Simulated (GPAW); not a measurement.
## ZnS (Wurtzite-2H): convergence and level of theory in optics

Aim: to see which settings the spectrum of ZnS (Wurtzite-2H) depends on, and what each costs. The cell comes from an older database entry, whose edges can differ from later determinations, mostly by under a per cent.

Main program and level: GPAW 26.7.0; DFT, PBE, plane-wave PAW (GPAW data sets), scalar-relativistic, RPA, optical limit.

Most raw output is cut from this account.

The database entry behind the starting cell differs from later determinations by our own check (about 0.4 % short), so it need not match the best structure at ambient conditions.

**1. The structure**

It takes space group P6_3mc (No. 186, hexagonal). The conventional cell has a = 3.811 Å, b = 3.811 Å, c = 6.234 Å, α = 90.00°, β = 90.00°, γ = 120.00°. Nearest to Zn lie 4 S at 2.31 to 2.40 Å. Nearest to S lie 4 Zn at 2.31 to 2.40 Å. Farther neighbours and most contacts between anions are not listed.

As a file:

```cif
data_structure
_symmetry_space_group_name_H-M 'P6_3mc'
_symmetry_Int_Tables_number 186
_cell_length_a 3.8110
_cell_length_b 3.8110
_cell_length_c 6.2340
_cell_angle_alpha 90.000
_cell_angle_beta 90.000
_cell_angle_gamma 120.000
_cell_volume 78.41
loop_
_atom_site_label
_atom_site_type_symbol
_atom_site_symmetry_multiplicity
_atom_site_Wyckoff_symbol
_atom_site_fract_x
_atom_site_fract_y
_atom_site_fract_z
_atom_site_occupancy
Zn1 Zn 2 b 0.66667 0.33333 0.50000 1
S1 S 2 b 0.66667 0.33333 0.88500 1
```

**2. Bands for the response**

The response needs many more empty bands than the density does.

This step: DFT, PBE, plane-wave PAW (GPAW data sets), scalar-relativistic, bands at fixed density (GPAW 26.7.0).

nscf.py reads:

```python
from ase.dft.bandgap import bandgap
from gpaw import GPAW, FermiDirac

calc = GPAW('gs.gpw').fixed_density(kpts={'size': (12, 12, 6), 'gamma': True}, nbands=67, convergence={'bands': 61},
                                    occupations=FermiDirac(0.001), txt='nscf.txt')
print('gap (eV)', bandgap(calc, output=None)[0])
print('direct gap (eV)', bandgap(calc, direct=True, output=None)[0])
print('top band over the Fermi level (eV)', min(calc.get_eigenvalues(kpt=k)[60] for k in range(len(calc.get_ibz_k_points()))) - calc.get_fermi_level())
calc.write('full.gpw', mode='all')
```

Command:

```bash
> OMP_NUM_THREADS=1 python nscf.py
```

The job ended after 8.9 min (1 thread of Arm Neoverse V1, shared host; peak memory 0.46 GiB).

Numbers from this step:

| Item | Value |
| --- | --- |
| gap on the k-mesh | 2.243 eV |
| direct gap on the mesh | 2.243 eV |

**3. Dielectric function, RPA**

Transitions between filled and empty bands, summed over the zone, give the optical response, so mesh, band count and broadening shape it.

The induced potential is part of this response.

This step: DFT, PBE, plane-wave PAW (GPAW data sets), scalar-relativistic, RPA, optical limit (GPAW 26.7.0).

df.py reads:

```python
from gpaw.response.df import DielectricFunction

df = DielectricFunction('full.gpw', frequencies={'type': 'nonlinear', 'domega0': 0.03, 'omega2': 8},
                        ecut=70,
                        eta=0.12,
                        nbands=61,
                        txt='df.txt')
for direction in ['x', 'z']:
    df.get_dielectric_function(xc='RPA', direction=direction, filename=f'df_{direction}.csv')
```

Command:

```bash
> OMP_NUM_THREADS=1 python df.py
```

Wall time 66 s (1 thread); peak memory 0.47 GiB.

Read-outs, printed or worked out from the files:

- electronic dielectric constant ε∞, mean over x, y and z (by symmetry where fewer were run): 5.514
- main peak of Im epsilon, first axis: 5.279 eV

The Im ε has structure finer than the step of the table below, so its rows give means over 0.25 eV, whole bins alone (the curve runs from 0 to 14.0 eV). Peaks (eV: height): E ∥ x 5.270: 9.75, 5.816: 9.52; E ∥ z 5.270: 11.4, 6.930: 7.53.

Values under the direct gap are tails of Lorentzian lines. Im ε against photon energy; means over each step:

```
photon energy (eV)    E ∥ x    E ∥ z
              0.25  0.00882  0.00941
              0.50   0.0180   0.0193
              0.75   0.0281   0.0301
              1.00   0.0397   0.0428
              1.25   0.0540   0.0586
              1.50   0.0734   0.0807
              1.75    0.105    0.119
              2.00    0.194    0.229
              2.25    0.443    0.531
              2.50    0.459    0.680
              2.75     1.05     1.40
              3.00    0.981    0.757
              3.25     1.57     1.53
              3.50     1.40     1.76
              3.75     2.18     2.00
              4.00     2.87     2.36
              4.25     3.41     3.17
              4.50     4.99     4.95
              4.75     5.18     7.25
              5.00     6.39     8.35
              5.25     9.19     10.5
              5.50     7.77     8.87
              5.75     8.88     9.23
              6.00     7.90     6.79
              6.25     6.84     5.19
              6.50     7.28     5.65
              6.75     6.87     6.82
              7.00     7.13     7.29
              7.25     6.46     6.39
              7.50     5.99     5.78
              7.75     5.26     4.96
              8.00     4.92     4.50
              8.25     4.89     4.46
              8.50     4.71     4.69
              8.75     4.33     4.03
              9.00     3.82     3.75
              9.25     3.17     3.15
              9.50     2.94     2.87
              9.75     3.07     2.53
             10.00     3.17     2.86
             10.25     2.87     2.99
             10.50     2.86     2.82
             10.75     2.54     2.40
             11.00     2.33     2.18
             11.25     2.18     2.08
             11.50     2.05     1.87
             11.75     1.78     1.74
             12.00     1.61     1.48
             12.25     1.52     1.55
             12.50     1.41     1.48
             12.75     1.25     1.23
             13.00     1.25     1.10
             13.25     1.23     1.02
             13.50     1.07     1.01
             13.75    0.962     1.10
```

**4. ALDA kernel with scissors of 2 eV**

ALDA on top of RPA lets exchange and correlation respond too.

This step: DFT, PBE, plane-wave PAW (GPAW data sets), scalar-relativistic, linear-response TDDFT with the ALDA kernel, optical limit (GPAW 26.7.0).

df.py, as its differences from that of step 3:

```diff
@@ -6,4 +6,5 @@
                         nbands=61,
+                        eshift=2,
                         txt='df.txt')
 for direction in ['x', 'z']:
-    df.get_dielectric_function(xc='RPA', direction=direction, filename=f'df_{direction}.csv')
+    df.get_dielectric_function(xc='ALDA', direction=direction, filename=f'df_{direction}.csv')
```

Command:

```bash
> OMP_NUM_THREADS=1 python df.py
```

Run time: 76 s. Hardware: 1 thread; peak memory 1 GiB.

This step gave:

* electronic dielectric constant ε∞, mean over x, y and z (by symmetry where fewer were run): 4.615
* main peak of Im epsilon, first axis: 7.261 eV

The Im ε, E ∥ x has structure finer than the step of the table below, so its rows give means over 0.5 eV, whole bins alone (the curve runs from 0 to 14.0 eV). Peaks (eV: height): base run 5.27: 9.75, 5.82: 9.52; ALDA kernel with scissors of 2 eV 7.27: 10.6, 7.79: 10.1.

The runs together, line E ∥ x. Table of Im ε, E ∥ x by photon energy; means over each step:

```
photon energy (eV)  base run  ALDA kernel with scissors of 2 eV
               0.5    0.0181                            0.00682
               1.0    0.0400                             0.0141
               1.5    0.0749                             0.0223
               2.0     0.230                             0.0323
               2.5     0.586                             0.0454
               3.0      1.18                             0.0645
               3.5      1.54                             0.0989
               4.0      2.75                              0.262
               4.5      4.80                              0.648
               5.0      6.72                               1.30
               5.5      8.35                               1.74
               6.0      7.95                               3.15
               6.5      7.10                               5.51
               7.0      6.92                               7.67
               7.5      5.97                               8.99
               8.0      4.96                               8.25
               8.5      4.68                               7.39
               9.0      3.77                               7.20
               9.5      3.00                               6.14
              10.0      3.10                               5.13
              10.5      2.80                               4.84
              11.0      2.33                               3.83
              11.5      2.02                               3.11
              12.0      1.63                               3.27
              12.5      1.40                               2.91
              13.0      1.25                               2.31
              13.5      1.08                               1.99
```

ε∞ goes from 5.51 to 4.61 and the main peak goes from 5.28 to 7.26 eV, at about the same cost with the bands' step included (this step alone took 76 s, against 66 s). Kernel and scissors change together here, so their effects are mixed.

**5. Outcome**

```
electronic dielectric constant ε∞, mean over x, y and z (by symmetry where fewer were run) (RPA) : 5.51
main peak of Im epsilon, first axis                                                              : 5.28 eV
```

In words: ε∞ moves in “ALDA kernel with scissors of 2 eV” (-16 %). On the mesh the gap is 2.24 eV and the least direct gap 2.24 eV. In the base spectrum excitons and phonon-assisted transitions are missing; PBE gaps are as a rule too small, which pulls the onset down and ε∞ up. The sum runs over mesh points, so small or evenly spaced maxima can still be ripples of the mesh. In this version of GPAW the matrix elements of the optical limit are incomplete, which can lower ε − 1 by up to a tenth where first-row anions or d states rule, and shift it by more in d metals.

[Machine, clock and banner lines and Python warnings are left out of the logs.]

[Logs are printed without paths, hosts, clocks, repeated set-up lines and the standing remarks that a program may print on its own settings, such as how far it seeks lower states.]

[Hosts, paths, dates, database ids (printed as entryN), source tags and the programs' standing remarks are cut or masked in the printed files.]
